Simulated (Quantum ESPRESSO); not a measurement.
# Angle-resolved view of monolayer T-CdBr2, strain +1 %, part 2 of 2

Aim: the bands that angle-resolved photoemission would see on monolayer T-CdBr2, strain +1 %, and the vacuum level. Spin–orbit coupling is left out of the bands unless a step names it.

Quantum ESPRESSO 7.5; DFT, PBEsol, plane waves, ultrasoft GBRV pseudopotentials, scalar-relativistic.

So far, gap on the k-mesh (eV): step 2 (self-consistent run) 3.29.

## (4) Bands by layer

The bands are solved at chosen points on the fixed potential, and their plane-wave coefficients give each state's share by layer.

File bands.in:

```
&control
  calculation = 'bands'
  prefix = 'pes'
  outdir = './tmp'
  pseudo_dir = './pp'
  verbosity = 'high'
/
&system
  ibrav = 0
  nat = 3
  ntyp = 2
  ecutwfc = 40.0
  ecutrho = 200.0
  occupations = 'smearing'
  nbnd = 21
  smearing = 'fd'
  degauss = 0.00147
/
&electrons
  conv_thr = 1.8e-08
  mixing_beta = 0.3
  electron_maxstep = 120
  mixing_mode = 'local-TF'
  diago_full_acc = .true.
/
ATOMIC_SPECIES
Br 79.9040 br_pbesol_v1.4.uspp.F.UPF
Cd 112.4140 cd_pbesol_v1.uspp.F.UPF
CELL_PARAMETERS angstrom
 3.989499780 0.000000000 0.000000000
 -1.994749890 3.455006550 0.000000000
 0.000000000 0.000000000 18.111666760
ATOMIC_POSITIONS crystal
Br 0.333333330 0.666666670 0.585391790
Cd 0.666666670 0.333333330 0.500000000
Br 0.000000000 0.000000000 0.414608210
K_POINTS crystal
48
 0.33333333 0.33333333 0.00000000 1
 0.31666667 0.31666667 0.00000000 1
 0.30000000 0.30000000 0.00000000 1
 0.28333333 0.28333333 0.00000000 1
 0.26666667 0.26666667 0.00000000 1
 0.25000000 0.25000000 0.00000000 1
 ! [... 40 more points ...]
 0.36666667 0.26666667 0.00000000 1
 0.35000000 0.30000000 0.00000000 1
```

Launch:

```sh
> OMP_NUM_THREADS=1 mpirun -n 8 pw.x -nk 8 -in bands.in > bands.out
```

Log:

```text
[banner, memory and clock lines left out]
Program PWSCF v.7.5 starts

          URL

     Atomic positions and unit cell read from directory:
     ./tmp/pes.save/

     Message from routine setup:
     using ibrav=0 with symmetry is DISCOURAGED, use correct ibrav instead

     G-vector sticks info

     bravais-lattice index     =            0
     lattice parameter (alat)  =       7.5391  a.u.
     unit-cell volume          =    1684.6991 (a.u.)^3
     number of atoms/cell      =            3
     number of atomic types    =            2
     number of electrons       =        26.00
     number of Kohn-Sham states=           21
     kinetic-energy cutoff     =      40.0000  Ry
     charge density cutoff     =     200.0000  Ry
     Exchange-correlation= SLA  PW   PSX  PSC
                           (   1   4  10   8   0   0   0)

     celldm(1)=   7.539062  celldm(2)=   0.000000  celldm(3)=   0.000000
     celldm(4)=   0.000000  celldm(5)=   0.000000  celldm(6)=   0.000000

     crystal axes: (cart. coord. in units of alat)
               a(1) = (   1.000000   0.000000   0.000000 )
               a(2) = (  -0.500000   0.866025   0.000000 )
               a(3) = (   0.000000   0.000000   4.539834 )

     reciprocal axes: (cart. coord. in units 2 pi/alat)
               b(1) = (  1.000000  0.577351 -0.000000 )
               b(2) = (  0.000000  1.154701  0.000000 )
               b(3) = (  0.000000 -0.000000  0.220272 )

     PseudoPot. # 1 for Br read from file:
     ./pp/br_pbesol_v1.4.uspp.F.UPF
     Pseudo is Ultrasoft + core correction, Zval =  7.0
     Generated by new atomic code, or converted to UPF format
     Using radial grid of  879 points,  6 beta functions with:
                l(1) =   0
                l(2) =   0
                l(3) =   1
                l(4) =   1
                l(5) =   2
                l(6) =   2
     Q(r) pseudized with  8 coefficients,  rinner =    1.200   1.200   1.200
                                                       1.200   1.200

     PseudoPot. # 2 for Cd read from file:
     ./pp/cd_pbesol_v1.uspp.F.UPF
     Pseudo is Ultrasoft + core correction, Zval = 12.0
     Generated by new atomic code, or converted to UPF format
     Using radial grid of  889 points,  6 beta functions with:
                l(1) =   0
                l(2) =   0
                l(3) =   1
                l(4) =   1
                l(5) =   2
                l(6) =   2
     Q(r) pseudized with  6 coefficients,  rinner =    1.000   1.000   1.000
                                                       1.000   1.000

     atomic species   valence    mass     pseudopotential
     Br                7.00    79.90400     Br( 1.00)
     Cd               12.00   112.41400     Cd( 1.00)

     12 Sym. Ops., with inversion, found ( 6 have fractional translation)

                                    s                        frac. trans.

      isym =  1     identity

 cryst.   s( 1) = (     1          0          0      )
                  (     0          1          0      )
                  (     0          0          1      )

 cart.    s( 1) = (  1.0000000 -0.0000000  0.0000000 )
                  (  0.0000000  1.0000000  0.0000000 )
                  (  0.0000000  0.0000000  1.0000000 )

      isym =  2     180 deg rotation - cart. axis [1,0,0]

 cryst.   s( 2) = (     1          0          0      )    f =( -0.3333333 )
                  (    -1         -1          0      )       (  0.3333333 )
                  (     0          0         -1      )       (  0.0000000 )

 cart.    s( 2) = (  1.0000000 -0.0000000  0.0000000 )    f =( -0.5000000 )
                  (  0.0000000 -1.0000000  0.0000000 )       (  0.2886750 )
                  (  0.0000000  0.0000000 -1.0000000 )       (  0.0000000 )

      isym =  3     120 deg rotation - cryst. axis [0,0,1]

 cryst.   s( 3) = (     0          1          0      )
                  (    -1         -1          0      )
                  (     0          0          1      )

 cart.    s( 3) = ( -0.5000000 -0.8660258  0.0000000 )
                  (  0.8660250 -0.5000000  0.0000000 )
                  (  0.0000000  0.0000000  1.0000000 )

      isym =  4     120 deg rotation - cryst. axis [0,0,-1]

 cryst.   s( 4) = (    -1         -1          0      )
                  (     1          0          0      )
                  (     0          0          1      )

 cart.    s( 4) = ( -0.5000000  0.8660258  0.0000000 )
[...]
isym =  5     180 deg rotation - cryst. axis [0,1,0]

 cryst.   s( 5) = (    -1         -1          0      )    f =( -0.3333333 )
                  (     0          1          0      )       (  0.3333333 )
                  (     0          0         -1      )       (  0.0000000 )

 cart.    s( 5) = ( -0.5000000 -0.8660258  0.0000000 )    f =( -0.5000000 )
                  ( -0.8660250  0.5000000  0.0000000 )       (  0.2886750 )
                  (  0.0000000  0.0000000 -1.0000000 )       (  0.0000000 )

      isym =  6     180 deg rotation - cryst. axis [1,1,0]

 cryst.   s( 6) = (     0          1          0      )    f =( -0.3333333 )
                  (     1          0          0      )       (  0.3333333 )
                  (     0          0         -1      )       (  0.0000000 )

 cart.    s( 6) = ( -0.5000000  0.8660258  0.0000000 )    f =( -0.5000000 )
[...]
Crystallographic axes

     site n.     atom                  positions (cryst. coord.)
         1        Br     tau(   1) = (  0.3333333  0.6666667  0.5853918  )
         2        Cd     tau(   2) = (  0.6666667  0.3333333  0.5000000  )
         3        Br     tau(   3) = (  0.0000000  0.0000000  0.4146082  )

     number of k points=    48  Fermi-Dirac smearing, width (Ry)=  0.0015
                       cart. coord. in units 2pi/alat
        k(    1) = (   0.3333333   0.5773505   0.0000000), wk =   0.0416667
        k(    2) = (   0.3166667   0.5484830   0.0000000), wk =   0.0416667
        k(    3) = (   0.3000000   0.5196155   0.0000000), wk =   0.0416667
        k(    4) = (   0.2833333   0.4907480   0.0000000), wk =   0.0416667
        k(    5) = (   0.2666667   0.4618804   0.0000000), wk =   0.0416667
        k(    6) = (   0.2500000   0.4330129   0.0000000), wk =   0.0416667
        k(    7) = (   0.2333333   0.4041454   0.0000000), wk =   0.0416667
        k(    8) = (   0.2166667   0.3752779   0.0000000), wk =   0.0416667
        k(    9) = (   0.2000000   0.3464103   0.0000000), wk =   0.0416667
        k(   10) = (   0.1833333   0.3175428   0.0000000), wk =   0.0416667
[...]
cryst. coord.
[...]
k(   44) = (   0.4166667   0.1666667   0.0000000), wk =   0.0416667
        k(   45) = (   0.4000000   0.2000000   0.0000000), wk =   0.0416667
        k(   46) = (   0.3833333   0.2333333   0.0000000), wk =   0.0416667
        k(   47) = (   0.3666667   0.2666667   0.0000000), wk =   0.0416667
        k(   48) = (   0.3500000   0.3000000   0.0000000), wk =   0.0416667

     Dense  grid:    80291 G-vectors     FFT dimensions: (  36,  36, 160)

     Smooth grid:    57617 G-vectors     FFT dimensions: (  36,  36, 144)

     Dynamical RAM for                 wfc:       2.31 MB

     Dynamical RAM for     wfc (w. buffer):       2.31 MB

     Dynamical RAM for           str. fact:       2.45 MB

     Dynamical RAM for           local pot:       0.00 MB

     Dynamical RAM for          nlocal pot:       5.93 MB

     Dynamical RAM for                qrad:       2.27 MB

     Dynamical RAM for          rho,v,vnew:       8.42 MB

     Dynamical RAM for           G-vectors:       5.03 MB

     Dynamical RAM for          h,s,v(r/c):       0.08 MB

     Dynamical RAM for          <psi|beta>:       0.02 MB

     Dynamical RAM for                 psi:       4.61 MB

     Dynamical RAM for                hpsi:       4.61 MB

     Dynamical RAM for                spsi:       4.61 MB

     Dynamical RAM for      wfcinit/wfcrot:       4.62 MB

     Dynamical RAM for           addusdens:      29.86 MB

     The potential is recalculated from file :
     ./tmp/pes.save/charge-density

     negative rho (up, down):  2.130E-02 0.000E+00
     Starting wfcs are   17 randomized atomic wfcs +    4 random wfcs

     Band Structure Calculation
     Davidson diagonalization with overlap

     Computing kpt #:     1  of     6 on this pool

     Computing kpt #:     2  of     6 on this pool

     Computing kpt #:     3  of     6 on this pool

     Computing kpt #:     4  of     6 on this pool

     Computing kpt #:     5  of     6 on this pool

     Computing kpt #:     6  of     6 on this pool

     ethr =  6.92E-11,  avg # of iterations = 89.2

     End of band structure calculation

          k = 0.3333 0.5774 0.0000 (  7176 PWs)   bands (ev):

   -16.7390 -16.7390 -10.2127 -10.2127 -10.0935 -10.0935 -10.0638  -7.0432
    -5.7921  -5.7921  -5.4596  -3.9714  -3.9714   0.8982   3.9462   3.9462
     5.4841   5.7307   6.1470   6.1470   6.3937

          k = 0.3167 0.5485 0.0000 (  7180 PWs)   bands (ev):

   -16.7445 -16.7361 -10.2291 -10.2011 -10.0987 -10.0909 -10.0590  -7.0442
    -5.8086  -5.7927  -5.4173  -4.0133  -3.9286   0.8925   3.9275   3.9483
     5.4497   5.7043   6.1237   6.1260   6.4235

          k = 0.3000 0.5196 0.0000 (  7176 PWs)   bands (ev):

   -16.7546 -16.7340 -10.2478 -10.1952 -10.1005 -10.0942 -10.0492  -7.0454
    -5.8545  -5.7670  -5.3206  -4.0550  -3.8853   0.8799   3.9109   3.9177
     5.3633   5.6316   6.0697   6.0860   6.4288

          k = 0.2833 0.4907 0.0000 (  7170 PWs)   bands (ev):

   -16.7697 -16.7330 -10.2667 -10.1943 -10.1006 -10.0997 -10.0401  -7.0436
    -5.8927  -5.7199  -5.2033  -4.0932  -3.8459   0.8662   3.8686   3.8865
     5.2537   5.5121   6.0104   6.0240   6.3370

          k = 0.2667 0.4619 0.0000 (  7168 PWs)   bands (ev):

   -16.7902 -16.7330 -10.2842 -10.1969 -10.1062 -10.1014 -10.0341  -7.0360
    -5.9081  -5.6567  -5.0790  -4.1240  -3.8137   0.8553   3.8127   3.8455
     5.1396   5.3560   5.9191   5.9502   6.1553

          k = 0.2500 0.4330 0.0000 (  7184 PWs)   bands (ev):

[...]
5.0255   5.1839   5.7798   5.8469   5.9370

          k = 0.2333 0.4041 0.0000 (  7174 PWs)   bands (ev):

[...]
4.9040   5.0088   5.6332   5.7004   5.7234

          k = 0.2167 0.3753 0.0000 (  7186 PWs)   bands (ev):

[...]
4.7600   4.8334   5.4944   5.5538   5.5561

          k = 0.2000 0.3464 0.0000 (  7191 PWs)   bands (ev):

[...]
4.5862   4.6564   5.3361   5.4339   5.4883

          k = 0.1833 0.3175 0.0000 (  7209 PWs)   bands (ev):

[...]
4.3936   4.4793   5.1955   5.3310   5.4965

[...]
k = 0.4167 0.4330 0.0000 (  7192 PWs)   bands (ev):

[...]
4.9031   5.0341   6.0621   6.1220   6.5443

          k = 0.4000 0.4619 0.0000 (  7170 PWs)   bands (ev):

[...]
5.0395   5.2095   6.0625   6.1276   6.5839

          k = 0.3833 0.4907 0.0000 (  7152 PWs)   bands (ev):

[...]
-6.0149  -5.6182  -5.2252  -4.0391  -3.8691   0.8074   3.6418   4.1101
     5.1920   5.4020   6.0615   6.1244   6.6026

          k = 0.3667 0.5196 0.0000 (  7164 PWs)   bands (ev):

   -16.7467 -16.7396 -10.2481 -10.2001 -10.1120 -10.0739 -10.0498  -7.0508
    -5.9232  -5.7035  -5.3276  -4.0336  -3.8975   0.8614   3.7965   4.0295
     5.3392   5.5783   6.0765   6.1217   6.5508

          k = 0.3500 0.5485 0.0000 (  7176 PWs)   bands (ev):

   -16.7426 -16.7377 -10.2290 -10.2019 -10.1029 -10.0850 -10.0596  -7.0449
    -5.8392  -5.7624  -5.4185  -4.0086  -3.9322   0.8901   3.8982   3.9771
     5.4462   5.6952   6.1178   6.1330   6.4473

     XML data file, pseudopotentials, collected wavefunctions

                                        0.00s GPU  (     610 calls)
```

It took 43 s on 8 MPI ranks of Arm Neoverse V1, shared host; 5.7 min of CPU time.

A(k,E), total over k along the path and E. Zero: valence-band maximum.

Values in eV⁻¹, 12 rows by 16 columns, each cell a mean:
```
0.64 0.67 0.68 0.73 0.82 0.55 0.25 0.36 0.77 0.82 0.82 0.79 0.73 0.80 0.77 0.64
0.06 0.07 0.07 0.08 0.13 0.49 0.81 0.69 0.23 0.11 0.12 0.19 0.26 0.17 0.09 0.07
0.05 0.05 0.05 0.06 0.07 0.10 0.13 0.12 0.08 0.07 0.07 0.07 0.07 0.07 0.05 0.05
0.08 0.08 0.09 0.10 0.12 0.15 0.18 0.16 0.13 0.11 0.11 0.11 0.11 0.10 0.09 0.08
0.34 0.41 0.45 0.48 0.67 1.10 1.53 1.31 0.91 0.79 0.75 0.75 0.75 0.58 0.41 0.34
1.64 1.63 1.86 2.32 2.72 3.26 3.01 3.18 3.05 2.36 1.71 1.49 1.44 1.56 1.63 1.64
1.13 1.37 1.59 1.81 1.51 0.58 0.40 0.45 0.96 1.58 1.68 1.72 1.73 1.74 1.51 1.14
1.90 1.62 1.18 0.57 0.35 0.34 0.35 0.35 0.34 0.48 0.96 0.98 0.86 0.97 1.42 1.89
0.97 0.97 0.94 0.89 0.82 0.77 0.75 0.76 0.79 0.86 0.93 1.04 1.15 1.10 1.00 0.98
0.24 0.23 0.20 0.17 0.14 0.13 0.13 0.13 0.14 0.15 0.19 0.24 0.28 0.27 0.25 0.24
0.25 0.24 0.23 0.22 0.21 0.20 0.20 0.20 0.20 0.21 0.23 0.24 0.25 0.25 0.25 0.25
2.77 2.70 2.54 2.33 2.14 2.01 1.96 1.98 2.07 2.23 2.43 2.56 2.60 2.63 2.71 2.77
```
Columns: k along the path (Å⁻¹) from 0 to 2.48; rows upwards: E (eV) from -6.57 to 4.49.

A(k,E), top over k along the path and E. Zero: valence-band maximum.

Ten even steps from '0' (0.01 eV⁻¹) to '9' (1.26 eV⁻¹), each cell a mean:
```
111111111000000011111000011211
000000001110001110001112110000
000000000011211000000000000000
000000000000000000000000000000
000000000000000000000000000000
000000000000000000000000000000
000000000000000000000000000000
000000000000000000000000000000
001111112235554322222222111100
554445677889999755555555565555
223345556887678997532211112222
112333355311111244556555543211
444334531000000012321222234444
655432100000000000122111112456
111110011111111111011233332211
222222221111111111222222222222
111000000000000000000111111111
000000000000000000000000000000
000000000000000000000000000000
000000000000000000000000000000
000000000000000000000000000000
111000000000000000000000000111
```
Columns: k along the path (Å⁻¹) from 0 to 2.48; rows upwards: E (eV) from -6.57 to 4.49.

A(k,E), middle over k along the path and E. Zero: valence-band maximum.

Values in eV⁻¹, 12 rows by 16 columns, each cell a mean:
```
0.18 0.18 0.18 0.18 0.17 0.10 0.04 0.06 0.15 0.19 0.21 0.21 0.19 0.21 0.21 0.18
0.02 0.02 0.02 0.02 0.03 0.09 0.15 0.13 0.04 0.02 0.03 0.05 0.07 0.04 0.02 0.02
0.01 0.01 0.01 0.01 0.01 0.01 0.02 0.02 0.01 0.01 0.01 0.01 0.01 0.01 0.01 0.01
0.01 0.01 0.01 0.01 0.01 0.01 0.01 0.01 0.01 0.01 0.01 0.01 0.01 0.01 0.01 0.01
0.03 0.04 0.04 0.04 0.04 0.06 0.08 0.07 0.05 0.04 0.04 0.05 0.05 0.05 0.04 0.03
0.15 0.13 0.13 0.15 0.17 0.19 0.16 0.18 0.19 0.17 0.14 0.12 0.12 0.12 0.13 0.15
0.09 0.13 0.17 0.18 0.13 0.05 0.04 0.04 0.08 0.14 0.15 0.17 0.19 0.19 0.16 0.10
0.26 0.21 0.14 0.08 0.06 0.07 0.07 0.07 0.07 0.07 0.13 0.13 0.11 0.13 0.18 0.26
0.20 0.19 0.19 0.19 0.19 0.18 0.17 0.18 0.18 0.19 0.20 0.20 0.21 0.21 0.20 0.20
0.07 0.07 0.06 0.06 0.05 0.05 0.05 0.05 0.05 0.05 0.06 0.07 0.08 0.08 0.07 0.07
0.13 0.13 0.13 0.12 0.12 0.11 0.11 0.11 0.11 0.12 0.13 0.13 0.14 0.14 0.13 0.13
1.77 1.71 1.61 1.47 1.35 1.27 1.25 1.26 1.31 1.41 1.53 1.62 1.65 1.67 1.72 1.77
```
Columns: k along the path (Å⁻¹) from 0 to 2.48; rows upwards: E (eV) from -6.57 to 4.49.

Peaks of A(k,E) at the labelled points: for each region the eleven nearest the zero at most, each over 6 % of that point's highest, and the highest may be left out; weight and spread sum the levels within three half widths or 0.3 eV, so near peaks share levels. Peaks of the spectral function:

| point | weight on | E (eV) | A (1/eV) | weight near the peak | rms spread of levels (eV) |
| --- | --- | --- | --- | --- | --- |
| K | total | -3.47 | 1.741 | 1 | 0 |
| K | total | -2.21 | 3.711 | 3 | 0.157 |
| K | total | -0.41 | 3.267 | 2 | 0 |
| K | total | 4.47 | 1.602 | 1 | 0 |
| K | top | -3.47 | 0.412 | 0.236 | 0 |
| K | top | -2.21 | 1.085 | 0.928 | 0.162 |
| K | top | -0.41 | 1.038 | 0.638 | 0 |
| K | top | 4.47 | 0.378 | 0.236 | 0 |
| K | middle | -6.55 | 4.618 | 3.142 | 0.059 |
| K | middle | -3.47 | 0.352 | 0.199 | 0 |
| K | middle | -2.23 | 0.521 | 0.329 | 0.08 |
| K | middle | -0.41 | 0.285 | 0.171 | 0 |
| K | middle | 4.47 | 0.445 | 0.279 | 0 |
| Γ | total | -3.07 | 1.662 | 1 | 0 |
| Γ | total | -0.47 | 4.252 | 5 | 0.29 |
| Γ | total | -0.01 | 3.838 | 4 | 0.23 |
| Γ | total | 3.29 | 1.647 | 1 | 0 |
| Γ | top | -3.07 | 0.39 | 0.235 | 0 |
| Γ | top | -0.45 | 1.484 | 1.739 | 0.284 |
| Γ | top | -0.01 | 1.392 | 1.451 | 0.23 |
| Γ | top | 3.29 | 0.373 | 0.224 | 0 |
| Γ | middle | -3.07 | 0.376 | 0.225 | 0 |
| Γ | middle | 3.29 | 0.305 | 0.188 | 0 |
| M | total | -6.51 | 5.423 | 5 | 0.154 |
| M | total | -3.57 | 1.769 | 1 | 0 |
| M | total | -2.81 | 1.802 | 1 | 0 |
| M | total | -1.41 | 3.327 | 2 | 0.004 |
| M | total | -0.19 | 2.851 | 2 | 0.08 |
| M | total | 3.79 | 1.622 | 1 | 0 |
| M | top | -3.57 | 0.431 | 0.243 | 0 |
| M | top | -2.81 | 0.534 | 0.303 | 0 |
| M | top | -1.41 | 1.024 | 0.617 | 0.004 |
| M | top | -0.17 | 0.952 | 0.669 | 0.08 |
| M | top | 3.79 | 0.368 | 0.226 | 0 |
| M | middle | -6.49 | 3.419 | 3.161 | 0.155 |
| M | middle | -3.57 | 0.36 | 0.202 | 0 |
| M | middle | -2.81 | 0.228 | 0.116 | 0 |
| M | middle | -1.41 | 0.352 | 0.208 | 0.004 |
| M | middle | -0.25 | 0.217 | 0.136 | 0.067 |
| M | middle | 3.79 | 0.429 | 0.266 | 0 |

States with weight above 0.08 nearest the zero at K of the zone, within the window kept, -6.9 to 4.5 eV (levels that the program groups as degenerate share a row):

| E (eV) | weight, total | weight, top | weight, middle |
| --- | --- | --- | --- |
| -6.65 | 2.00 | 0.08 | 1.01 |
| -6.53 | 2.00 | 0.05 | 1.68 |
| -6.50 | 1.00 | 0.03 | 0.45 |
| -3.48 | 1.00 | 0.24 | 0.20 |
| -2.23 | 2.00 | 0.57 | 0.31 |
| -1.90 | 1.00 | 0.36 | 0.02 |
| -0.41 | 2.00 | 0.64 | 0.17 |
| 4.46 | 1.00 | 0.24 | 0.28 |

States with weight above 0.08 nearest the zero at Γ of the zone, within the window kept, -6.9 to 4.5 eV (levels that the program groups as degenerate share a row):

| E (eV) | weight, total | weight, top | weight, middle |
| --- | --- | --- | --- |
| -6.86 | 2.00 | 0.05 | 1.42 |
| -6.71 | 1.00 | 0.04 | 0.52 |
| -6.54 | 2.00 | 0.02 | 1.31 |
| -3.07 | 1.00 | 0.23 | 0.23 |
| -0.74 | 1.00 | 0.29 | 0.09 |
| -0.46 | 2.00 | 0.72 | 0.07 |
| 0.00 | 2.00 | 0.73 | 0.10 |
| 3.29 | 1.00 | 0.22 | 0.19 |

States with weight above 0.08 nearest the zero at M of the zone, within the window kept, -6.9 to 4.5 eV (levels that the program groups as degenerate share a row):

| E (eV) | weight, total | weight, top | weight, middle |
| --- | --- | --- | --- |
| -6.56 | 1.00 | 0.06 | 0.44 |
| -6.44 | 1.00 | 0.00 | 0.84 |
| -6.41 | 1.00 | 0.04 | 0.59 |
| -3.57 | 1.00 | 0.24 | 0.20 |
| -2.81 | 1.00 | 0.30 | 0.12 |
| -1.41 | 1.00 | 0.32 | 0.08 |
| -1.41 | 1.00 | 0.30 | 0.13 |
| -0.28 | 1.00 | 0.29 | 0.11 |
| -0.12 | 1.00 | 0.38 | 0.03 |
| 3.79 | 1.00 | 0.23 | 0.27 |

## (5) Summary of results

```
ionisation potential          : 7.21 eV
electron affinity (Kohn–Sham) : 3.92 eV
```

In words: The valence top of monolayer T-CdBr2, strain +1 % lies 7.21 eV below the vacuum and the lowest empty level 3.92 eV. The gap on the path is direct at Γ. The strain counts from the parent's lattice, not from this functional's own. Spin–orbit coupling is left out, which matters for the heavy atoms here. The affinity uses the Kohn–Sham gap, which is too small, so the true affinity is lower and the true ionisation potential usually higher.

[Logs are printed without paths, hosts, clocks, repeated set-up lines and the standing remarks that a program may print on its own settings, such as how far it seeks lower states.]

[Hosts, paths, dates, database ids (printed as entryN), source tags and the programs' standing remarks are cut or masked in the printed files.]

[Maps of the electrostatic potential energy from the unnamed code leave out the sawtooth potential of an applied field or a dipole correction, so their vacuum need not be flat; work functions include it.]
